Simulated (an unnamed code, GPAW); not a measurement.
# MgI2 (model structure): what the settings do to the optical spectrum, part 2 of 2

How far do the settings move the optical read-outs of MgI2 (model structure)? The cell was made here by substitution or stacking, whether or not such a phase is known. The cell is first relaxed with the unnamed code.

GPAW 26.7.0; DFT, revPBE, plane-wave PAW (GPAW data sets), scalar-relativistic, RPA, optical limit.

So far. Step 5 (Dielectric function, RPA): The absorbance of the free sheet, E ∥ x has its highest peak at 8.39 eV.  Step 6 (Broadening, 0.02 eV): The static polarisability hardly moves (1.525 to 1.526 Å).

### 7. Tetrahedron sum

Another way to do the sum over the zone.

The input, df.py:

```python
from gpaw.response.df import DielectricFunction

df = DielectricFunction('full.gpw', frequencies={'type': 'nonlinear', 'domega0': 0.03, 'omega2': 8},
                        ecut=80,
                        eta=0.2,
                        nbands=57,
                        truncation='2D',
                        integrationmode='tetrahedron integration',
                        txt='df.txt')
for direction in ['x']:
    df.get_polarizability(xc='RPA', direction=direction, filename=f'df_{direction}.csv')
```

The run is started by

```
OMP_NUM_THREADS=1 python df.py
```

Numbers of over 12 decimals in the logs are rounded to 6 here.

What it wrote:

```text
Using integrator: TetrahedronIntegrator
NonLinearFrequencyDescriptor(from 0.000 to 96.040 eV, 537 points)
Nonperiodic BCs:  [False False  True]
Using integrator: TetrahedronIntegrator
NonLinearFrequencyDescriptor(from 0.000 to 96.040 eV, 537 points)
Nonperiodic BCs:  [False False  True]

Calculating chi0 body with:
    Ground state adapter containing:
    Number of spins: 1
    Number of kpoints: 324
    Number of irreducible kpoints: 37
    Number of completely occupied states: 12
    Number of partially occupied states: 12

    Linear response parametrization:
[...]
37 groups of equivalent kpoints. 88.580247% reduction.

Calculating chi0 optical extensions with:
    Ground state adapter containing:
    Number of spins: 1
    Number of kpoints: 324
    Number of irreducible kpoints: 37
    Number of completely occupied states: 12
    Number of partially occupied states: 12

    Linear response parametrization:
    Number of frequency points: 537
    Planewave cutoff: 80.0
    Number of bands: 57
    Number of planewaves: 491
    Broadening (eta): 0.2
Integrating chi0 head and wings.

Symmetries of q_c:
    Direct symmetries (Uq -> q): 12
    Indirect symmetries (TUq -> q): 0
In total 12 allowed symmetries.

37 groups of equivalent kpoints. 88.580247% reduction.
```

This step gave:

| Quantity | Value |
| --- | --- |
| static polarisability along x | 1.625 Å |
| strongest absorbance peak | 6.103 eV |
| peak absorbance | 12.16 % |

The tetrahedron sum gives smoother curves; where it departs from the point sum, at least one of the two isn't converged on this mesh.

The runs together. The absorbance of the free sheet by photon energy; read off at these points:

```csv
photon energy (eV),base run (%),tetrahedron sum (%)
0.00,0,0
0.50,0.00224,0.00244
1.00,0.00939,0.0102
1.50,0.0229,0.0250
2.00,0.0461,0.0504
2.50,0.0863,0.0943
3.00,0.163,0.177
3.50,0.350,0.374
4.00,1.30,1.26
4.50,2.87,3.70
5.00,6.22,6.78
5.50,7.67,8.25
6.00,10.8,11.7
6.07,11.0,12.1
6.12,11.0,12.1
6.50,10.2,10.8
7.00,9.90,9.87
7.50,11.3,11.9
8.00,11.2,12.1
8.39,11.5,11.8
8.50,11.4,11.5
9.00,8.41,8.75
9.50,6.37,6.72
10.00,6.44,6.32
10.50,6.31,6.02
11.00,6.32,6.14
11.50,5.80,5.91
12.00,4.80,5.04
12.50,4.58,4.75
13.00,4.16,4.18
13.50,3.49,3.51
14.00,3.31,3.29
14.50,3.36,3.33
15.00,3.47,3.55
15.50,3.27,3.44
```

The static polarisability goes from 1.52 to 1.62 Å and the strongest peak, at 8.39 eV before, now lies at 6.10 eV.

### 8. One more variant

In this try the input is made faulty on purpose, to show what that does.

Edit df.py of step 7 so:

```diff
@@ -5,5 +5,4 @@
                         eta=0.2,
-                        nbands=57,
+                        nbands=117,
                         truncation='2D',
-                        integrationmode='tetrahedron integration',
                         txt='df.txt')
```

The run is started by

```
OMP_NUM_THREADS=1 python df.py
```

What it wrote:

```text

--- standard output ---
[traceback left out]
AssertionError: (117, 63)
```

The run ended with an error.

The fault put into the input: more bands than the ground-state file holds.

The base run's input doesn't have this fault.

### 9. Local-field cutoff, 20 eV

Local fields come from the short-wavelength part of the response; the cutoff sets how many plane waves describe it.

The input, df.py:

```python
from gpaw.response.df import DielectricFunction

df = DielectricFunction('full.gpw', frequencies={'type': 'nonlinear', 'domega0': 0.03, 'omega2': 8},
                        ecut=20,
                        eta=0.2,
                        nbands=57,
                        truncation='2D',
                        txt='df.txt')
for direction in ['z']:
    df.get_polarizability(xc='RPA', direction=direction, filename=f'df_{direction}.csv')
```

The run is started by

```
OMP_NUM_THREADS=1 python df.py
```

What it wrote:

```text
Using integrator: PointIntegrator
NonLinearFrequencyDescriptor(from 0.000 to 96.040 eV, 537 points)
Nonperiodic BCs:  [False False  True]
Using integrator: PointIntegrator
NonLinearFrequencyDescriptor(from 0.000 to 96.040 eV, 537 points)
Nonperiodic BCs:  [False False  True]

Calculating chi0 body with:
    Ground state adapter containing:
    Number of spins: 1
    Number of kpoints: 324
    Number of irreducible kpoints: 37
    Number of completely occupied states: 12
    Number of partially occupied states: 12

    Linear response parametrization:
    q_c: [0.0, 0.0, 0.0]
[...]
Calculating chi0 optical extensions with:
    Ground state adapter containing:
    Number of spins: 1
    Number of kpoints: 324
    Number of irreducible kpoints: 37
    Number of completely occupied states: 12
    Number of partially occupied states: 12

    Linear response parametrization:
    Number of frequency points: 537
    Planewave cutoff: 20.0
    Number of bands: 57
    Number of planewaves: 69
    Broadening (eta): 0.2
Integrating chi0 head and wings.

Symmetries of q_c:
    Direct symmetries (Uq -> q): 12
    Indirect symmetries (TUq -> q): 0
In total 12 allowed symmetries.

37 groups of equivalent kpoints. 88.580247% reduction.

Integral kind: spectral function wings
```

The local-field cutoff is low, so local fields may not be converged.

The runs together. Table of Im polarisability per area by photon energy; read off at these points:

| photon energy (eV) | base run (Å) | local-field cutoff, 20 eV (Å) |
| --- | --- | --- |
| 0 | 0 | 0 |
| 1 | 8.2e-4 | 8.3e-4 |
| 2 | 0.00176 | 0.00178 |
| 3 | 0.00306 | 0.00311 |
| 4 | 0.00607 | 0.00631 |
| 5 | 0.0291 | 0.0316 |
| 6 | 0.0413 | 0.0438 |
| 7 | 0.0683 | 0.0697 |
| 8 | 0.116 | 0.117 |
| 9 | 0.159 | 0.152 |
| 10 | 0.192 | 0.192 |
| 11 | 0.213 | 0.211 |
| 12 | 0.425 | 0.421 |
| 13 | 0.435 | 0.432 |
| 14 | 0.562 | 0.561 |
| 15 | 0.696 | 0.709 |

### 10. Result

Missteps, static runs and runs along another axis are left out of this table.

The series side by side:

```
no.                                    run  static polarisability along x (Å)
  1               dielectric function, RPA                              1.525
  2  broadening, 0.02 eV (k not converged)                              1.526
  3                        tetrahedron sum                              1.625
```

### 11. What came out

```
static polarisability along x : 1.52 Å
strongest absorbance peak     : 8.39 eV
peak absorbance               : 11.5 %
```

In words: The static polarisability, missteps apart, moves most in “tetrahedron sum” (+7 %). It changes by under 1 % in “broadening, 0.02 eV”. In the base run the highest peak of the absorbance is 11.5 % of normally incident light, at 8.39 eV (E ∥ x, up to 16 eV). Across the runs of step 10 the static polarisability along x runs from 1.52 Å (dielectric function, RPA) to 1.62 Å (tetrahedron sum). Excitons and phonon-assisted transitions are missing; revPBE gaps are as a rule too small, which pulls the onset down and the polarisability up. Spin-orbit coupling is left out although heavy atoms are present. The sum runs over mesh points, so small or evenly spaced maxima can still be ripples of the mesh. The curves end at 16 eV, about where the summed bands run out. GPAW gives the polarisability directly, with the Coulomb interaction cut off across the sheet.

[Machine, clock and banner lines and Python warnings are left out of the logs.]

[Logs are printed without paths, hosts, clocks, repeated set-up lines and the standing remarks that a program may print on its own settings, such as how far it seeks lower states.]

[Hosts, paths, dates, database ids (printed as entryN), source tags and the programs' standing remarks are cut or masked in the printed files.]
